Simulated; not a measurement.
# V_O in ZrO2 (P2_1/c): charge-transition levels and formation energies

Wanted: the transition levels of a vacancy in ZrO2 (P2_1/c), from a cell of 192 host atoms with 1 O taken out.

Main program and level: unnamed code; place-levels on PBEsol runs: charge-transition levels and formation energies with image-charge correction and potential alignment at the atomic sites; PAW set soft_1.

Most raw output is cut from this account.

## 1. The structure

The cell holds 191 atoms: 64 Zr and 127 O. Cell: a = 14.860 Å, b = 13.458 Å, c = 14.622 Å, α = 63.7°, β = 65.4°, γ = 61.9°. It derives from ZrO2 (space group P2_1/c). Nearest the centre at fractional (0.484, 0.437, 0.598): Zr30 at 2.05 Å, Zr96 at 2.06 Å, Zr79 at 2.15 Å, O85 at 2.54 Å, O166 at 2.58 Å, O35 at 2.80 Å, O178 at 2.80 Å, O140 at 2.83 Å.

The host's dielectric constants go in as inputs: principal values (5.00, 5.46, 5.47) for the electrons alone, principal values (16.87, 21.49, 23.56) with the ions, computed on the host (DFPT, PBEsol).

The cell's shortest repeat is 13.5 Å.

## 2. Charge states

Levels follow from differences of total energies between charge states, each relaxed by itself.

Each atom starts 0.04 Å or so off its site in a random direction. Forces are taken at the zone centre alone. The cell holds 1 electron fewer than the neutral one, with a uniform background that keeps it neutral on the whole. The electron count is odd, so at least one spin is unpaired; this run locks the moment at 1 μB.

One state's input; the others differ in charge, spin, start and seed, and in occupations where the table says so.

The input, qp1_M1.relax/input.yaml:

```yaml
crystal:
  lattice:
    - [-0.87669963, 5.21122792, 5.2229316]
    - [4.25120869, 0.0, 5.2158191]
    - [5.12790832, 5.21122792, -0.0071125]
  atoms:
    - { symbol: Zr, position: [0.012203, 0.778323, 0.944525] }
    - { symbol: Zr, position: [0.512203, 0.278323, 0.444525] }
    - { symbol: Zr, position: [0.055475, 0.235051, 0.487797] }
    - { symbol: Zr, position: [0.555475, 0.735051, 0.987797] }
    - { symbol: Zr, position: [0.444525, 0.264949, 0.012203] }
    - { symbol: Zr, position: [0.944525, 0.764949, 0.512203] }
    - { symbol: Zr, position: [0.487797, 0.721677, 0.555475] }
    - { symbol: Zr, position: [0.987797, 0.221677, 0.055475] }
    - { symbol: O, position: [0.467447, 0.3739, 0.696078] }
    - { symbol: O, position: [0.967447, 0.8739, 0.196078] }
    - { symbol: O, position: [0.303922, 0.037425, 0.032553] }
    - { symbol: O, position: [0.803922, 0.537425, 0.532553] }
    - { symbol: O, position: [0.363433, 0.657054, 0.894285] }
    - { symbol: O, position: [0.863433, 0.157054, 0.394285] }
    - { symbol: O, position: [0.394285, 0.085228, 0.363433] }
    - { symbol: O, position: [0.894285, 0.585228, 0.863433] }
    - { symbol: O, position: [0.105715, 0.414772, 0.136567] }
    - { symbol: O, position: [0.605715, 0.914772, 0.636567] }
    - { symbol: O, position: [0.136567, 0.842946, 0.605715] }
    - { symbol: O, position: [0.636567, 0.342946, 0.105715] }
    - { symbol: O, position: [0.196078, 0.462575, 0.467447] }
    - { symbol: O, position: [0.696078, 0.962575, 0.967447] }
    - { symbol: O, position: [0.032553, 0.1261, 0.803922] }
    - { symbol: O, position: [0.532553, 0.6261, 0.303922] }
  supercell: [2, 2, 2]
  defects: [{ vacancy: 33 }]
total_charge: 1
basis:
  ecutwfc: 420
  xc_grid: 2
hamiltonian:
  xc: pbesol
  pseudopotentials: { kind: paw, paw: { folder: soft_1 }, xc_functional: pbe }
kpoints:
  mp_grid: { grid: [1, 1, 1] }
magnetization:
  spin_polarized: true
  initial_magnetization: 1
  spin_locking: { lock_magnetization: hard }
scf:
  occupations: { method: fixed }
  max_iter: 100
output:
  forces: true
  charged_corrections:
    epsilon: [[5.4, 0.0, 0.17], [0.0, 5.46, 0.0], [0.17, 0.0, 5.07]]
    static_epsilon: [[23.33, 0.0, 1.23], [0.0, 21.49, 0.0], [1.23, 0.0, 17.1]]
    defect_position: [0.483723, 0.43695, 0.598039]
relax:
  f_tol: 0.02
  max_steps: 60
  random_displacement: { amplitude: 0.04, seed: 2317 }
checkpoint:
  write: "../qp1_M1.relax.run"
  compress: false
  write_wavefunctions: true
  write_every: 100000
```

The run is started by

```console
> dft run input.yaml --threads 32 --pin off --max-ram 84787MiB --backend cuda --events-out ev --progress --plain --runs-dir out --max-vram 78GiB
```

Defect states can disperse in a cell of this size, so the energy is taken again at a 2×2×2 shifted mesh, on the relaxed structure.

The run of this state that the levels use, under PBEsol:

The input, qp1_M1.mesh/input.yaml:

```yaml
crystal:
  checkpoint: "../qp1_M1.relax.run"
  host: checkpoint
total_charge: 1
basis:
  ecutwfc: 420
  xc_grid: 2
hamiltonian:
  xc: pbesol
  pseudopotentials: { kind: paw, paw: { folder: soft_1 }, xc_functional: pbe }
kpoints:
  mp_grid: { grid: [2, 2, 2], shift: [0.5, 0.5, 0.5] }
magnetization:
  spin_polarized: true
  initial_magnetization: 1
  spin_locking: { lock_magnetization: hard }
scf:
  occupations: { method: fixed }
  max_iter: 100
output:
  forces: true
  charged_corrections:
    epsilon: [[5.4, 0.0, 0.17], [0.0, 5.46, 0.0], [0.17, 0.0, 5.07]]
    static_epsilon: [[23.33, 0.0, 1.23], [0.0, 21.49, 0.0], [1.23, 0.0, 17.1]]
    defect_position: [0.483723, 0.43695, 0.598039]
  eigenvalues: true
checkpoint:
  read: "../qp1_M1.relax.run"
  write: "../qp1_M1.mesh.run"
  compress: false
  write_wavefunctions: false
  write_every: 100000
```

Relaxations under PBEsol at the zone centre alone; times on 1 × NVIDIA GB200 with 32 threads of Arm Neoverse V2, shared host:

| charge | moment (μB) | occupations | outcome | steps | largest displacement against the far atoms (Å) | time |
| --- | --- | --- | --- | --- | --- | --- |
| 0 | 0 | fixed | converged | 8 | 0.09 | 11 s |
| +1 | 1 | fixed | converged | 5 | 0.18 | 11 s |

Single points under PBEsol at a 2×2×2 shifted mesh; times on 1 × NVIDIA GB200 with 32 threads of Arm Neoverse V2, shared host:

| charge | moment (μB) | occupations | outcome | time |
| --- | --- | --- | --- | --- |
| 0 | 0 | fixed | converged | 5.8 s |
| +1 | 1 | fixed | converged | 10 s |

Distances (Å) from the ideal centre to the nearest atoms after relaxation with PBEsol:

| charge | moment (μB) | 1. | 2. | 3. | 4. | 5. | 6. |
| --- | --- | --- | --- | --- | --- | --- | --- |
| 0 | 0 | Zr 2.02 | Zr 2.06 | Zr 2.17 | O 2.46 | O 2.53 | O 2.73 |
| +1 | 1 | Zr 2.16 | Zr 2.16 | Zr 2.23 | O 2.37 | O 2.51 | O 2.66 |

## 3. Levels against the band edges, PBEsol, the zone centre alone

qp1_M1.gamma/input.yaml, as its differences from qp1_M1.mesh/input.yaml of step 2:

```diff
@@ -11,3 +11,3 @@
 kpoints:
-  mp_grid: { grid: [2, 2, 2], shift: [0.5, 0.5, 0.5] }
+  mp_grid: { grid: [1, 1, 1] }
 magnetization:
@@ -28,3 +28,3 @@
   read: "../qp1_M1.relax.run"
-  write: "../qp1_M1.mesh.run"
+  write: "../qp1_M1.gamma.run"
   compress: false
```

Run time: 2.7 s. Hardware: 1 × NVIDIA GB200 with 32 threads of Arm Neoverse V2, shared host; peak memory 2.4 GiB; 7.6 s of CPU time.

The input, levels.gamma.yaml:

```yaml
host:
  run: host.gamma.run
states: [q0.gamma.run, qp1_M1.gamma.run]
geometry_from:
  q0.gamma.run: q0.relax.run
  qp1_M1.gamma.run: qp1_M1.relax.run
  host.gamma.run: host.relax.run
chemical_potentials:
  O:
    energy: -558.291301
    dataset: <sha256 of the dataset>
```

The run is started by

```console
> dft place-levels levels.gamma.yaml -- --threads 32 --pin off --max-ram 84787MiB --backend cuda --max-vram 78GiB
```

Elapsed: 0.24 s, on 32 threads.

Under PBEsol the gap is 3.60 eV, (+1/0) 3.03 eV.

## 4. place-levels, PBEsol, one point at (¼, ¼, ¼)

The energy is taken again at one point at (¼, ¼, ¼), on the same structure.

qp1_M1.quarter/input.yaml, as its differences from qp1_M1.gamma/input.yaml of step 3:

```diff
@@ -11,3 +11,3 @@
 kpoints:
-  mp_grid: { grid: [1, 1, 1] }
+  mp_grid: { grid: [1, 1, 1], shift: [0.25, 0.25, 0.25] }
 magnetization:
@@ -26,5 +26,7 @@
   eigenvalues: true
+  eigenstates: { localisation: true }
+  efg: {}
 checkpoint:
   read: "../qp1_M1.relax.run"
-  write: "../qp1_M1.gamma.run"
+  write: "../qp1_M1.quarter.run"
   compress: false
```

It took 12 s on 1 × NVIDIA GB200 with 32 threads; peak memory 2.8 GiB; 3.2 min of CPU time.

The input, levels.quarter.yaml:

```yaml
host:
  run: host.quarter.run
states: [q0.quarter.run, qp1_M1.quarter.run]
geometry_from:
  q0.quarter.run: q0.relax.run
  qp1_M1.quarter.run: qp1_M1.relax.run
  host.quarter.run: host.relax.run
chemical_potentials:
  O:
    energy: -558.291301
    dataset: <sha256 of the dataset>
```

The run is started by

```console
> dft place-levels levels.quarter.yaml -- --threads 32 --pin off --max-ram 84787MiB --backend cuda --max-vram 78GiB
```

Wall time 0.27 s (32 threads).

Under PBEsol the gap is 3.60 eV, (+1/0) 3.03 eV; the stage before (PBEsol, at other k-points) gave a gap of 3.60 eV and levels within 0.00 eV of these.

## 5. place-levels, PBEsol, a 2×2×2 shifted mesh

A charged cell interacts with its images and the background, and its potential has another zero than the host's. place-levels removes the first by a point-charge model, screened by the static dielectric constant since the ions have relaxed around the charge, and the second by comparing potentials at atoms far from the defect.

The host is a run of the defect-free crystal in the same cutoffs, grids and k-points, so that basis and sampling errors cancel in part in the differences. The host is run in a cell of 24 atoms on a matching mesh. Its band edges are searched through the zone by a band path, so the gap is smaller than, or equal to, that on the mesh. Chemical potentials are energies per atom of O (O2 molecule), run with the same functional and cutoff.

The input, levels.mesh.yaml:

```yaml
host:
  run: host.mesh.run
states: [q0.mesh.run, qp1_M1.mesh.run]
geometry_from:
  q0.mesh.run: q0.relax.run
  qp1_M1.mesh.run: qp1_M1.relax.run
  host.mesh.run: host.relax.run
chemical_potentials:
  O:
    energy: -558.291301
    dataset: <sha256 of the dataset>
```

The run is started by

```console
> dft place-levels levels.mesh.yaml -- --threads 32 --pin off --max-ram 84787MiB --backend cuda --max-vram 78GiB
```

The job ended after 0.29 s (32 threads).

Under PBEsol the gap is 3.60 eV, (+1/0) 3.03 eV; the stage before (PBEsol, at other k-points) gave a gap of 3.60 eV and levels within 0.00 eV of these.

Levels between the charges placed, in eV above the valence top:

|  | gap (eV) | (+1/0) |
| --- | --- | --- |
| PBEsol | 3.60 | 3.03 |

Corrections by state:

| charge | moment (μB) | image terms and alignment (eV) | band filling (eV) | ε used | over the lowest of its charge, as the program ranks them, band filling apart (eV) |
| --- | --- | --- | --- | --- | --- |
| +1 | 1.0 | 0.033 | - | principal values (16.87, 21.49, 23.56) | 0.000 |
| 0 | 0.0 | 0.000 | - | - | 0.000 |

From the program's caveats on the states, each cut to its opening words:

- charge +1 (1 μB): how wide its charge is, is not read beside other atoms or cores, and a band state would take no correction
- charge +1 (1 μB): flagged: stability check not made

The host's formation energy from the elements is -3.521 eV per atom; it sets how far the chemical potentials can move.

Limit set by the element alone; other compounds of these elements are not counted. Chemical potentials from the elements' reference states: O 0.00 eV, Zr -10.56 eV. Formation energy by charge state (O-rich; gap 3.60 eV):

| charge | at valence top (eV) | at conduction bottom (eV) | correction included (eV) |
| --- | --- | --- | --- |
| +1 | 3.21 | 6.80 | 0.03 |
| 0 | 6.24 | 6.24 | 0.00 |

(Fermi level (eV), lowest formation energy (eV)): (0.00, 3.21), (0.33, 3.54), (0.65, 3.86), (0.98, 4.19), (1.31, 4.52), (1.63, 4.84), (1.96, 5.17), (2.29, 5.50), (2.62, 5.82), (2.94, 6.15), (3.27, 6.24), (3.60, 6.24)

Limit set by the element alone; other compounds of these elements are not counted. Chemical potentials from the elements' reference states: Zr 0.00 eV, O -5.28 eV. Formation energies (Zr-rich), with the Fermi level at the valence top and at the conduction bottom (gap 3.60 eV):

| charge | at valence top (eV) | at conduction bottom (eV) | correction included (eV) |
| --- | --- | --- | --- |
| +1 | -2.07 | 1.52 | 0.03 |
| 0 | 0.95 | 0.95 | 0.00 |

| Fermi level (eV) | lowest formation energy (eV) |
| --- | --- |
| 0.00 | -2.07 |
| 0.33 | -1.75 |
| 0.65 | -1.42 |
| 0.98 | -1.09 |
| 1.31 | -0.77 |
| 1.63 | -0.44 |
| 1.96 | -0.11 |
| 2.29 | 0.22 |
| 2.62 | 0.54 |
| 2.94 | 0.87 |
| 3.27 | 0.95 |
| 3.60 | 0.95 |

## 6. The ladder

Levels between neighbouring charges, in eV above each run's own valence top:

|  | gap (eV) | (+1/0) | GPU time a state at this stage (restarts are quicker than cold starts) |
| --- | --- | --- | --- |
| PBEsol, zone centre alone | 3.60 | 3.03 | 2.4 s |
| PBEsol, (¼, ¼, ¼) | 3.60 | 3.03 | 8.5 s |
| PBEsol, 2×2×2 shifted mesh | 3.60 | 3.03 | 8.1 s |

## 7. Results

```json
{"gap of the host": "3.60 eV (PBEsol)", "level (plus 1/0)": "3.03 eV above the valence top", "lowest of the charges placed, just above the valence top (0.02 eV)": "+1", "lowest of the charges placed, just below the conduction bottom (0.02 eV)": "0", "lowest formation energy at mid-gap of the charges run, O-rich": "5.01 eV", "lowest formation energy at mid-gap of the charges run, Zr-rich": "-0.28 eV"}
```

Of the charges placed (0 and +1), the lowest changes at 3.03 eV (+1/0) above the valence top, in a gap of 3.60 eV. Charges above +1 and below 0 were not placed, so these runs say nothing of levels that involve them. States placed: +1 at 1 μB; 0 at 0 μB. Other spin states or structures, where not listed, weren't placed. Limits: PBEsol makes the gap too small and tends to spread out bound carriers; where a gas molecule sets a chemical potential or the host's formation energy, its binding is uncorrected.

[Logs are printed without paths, hosts, clocks, repeated set-up lines and the standing remarks that a program may print on its own settings, such as how far it seeks lower states.]

[Hosts, paths, dates, database ids (printed as entryN), source tags and the programs' standing remarks are cut or masked in the printed files.]

[Where a table of states has a column of steps, it counts the stored structures, which are thinned; the runs took as many ionic steps or more.]

[A defect's name tells the site on which it was built; relaxed atoms can leave that site.]

[For some hosts the program warned that the k-mesh of the response run may be too coarse for force constants and the static dielectric constant; such warnings are not shown here.]
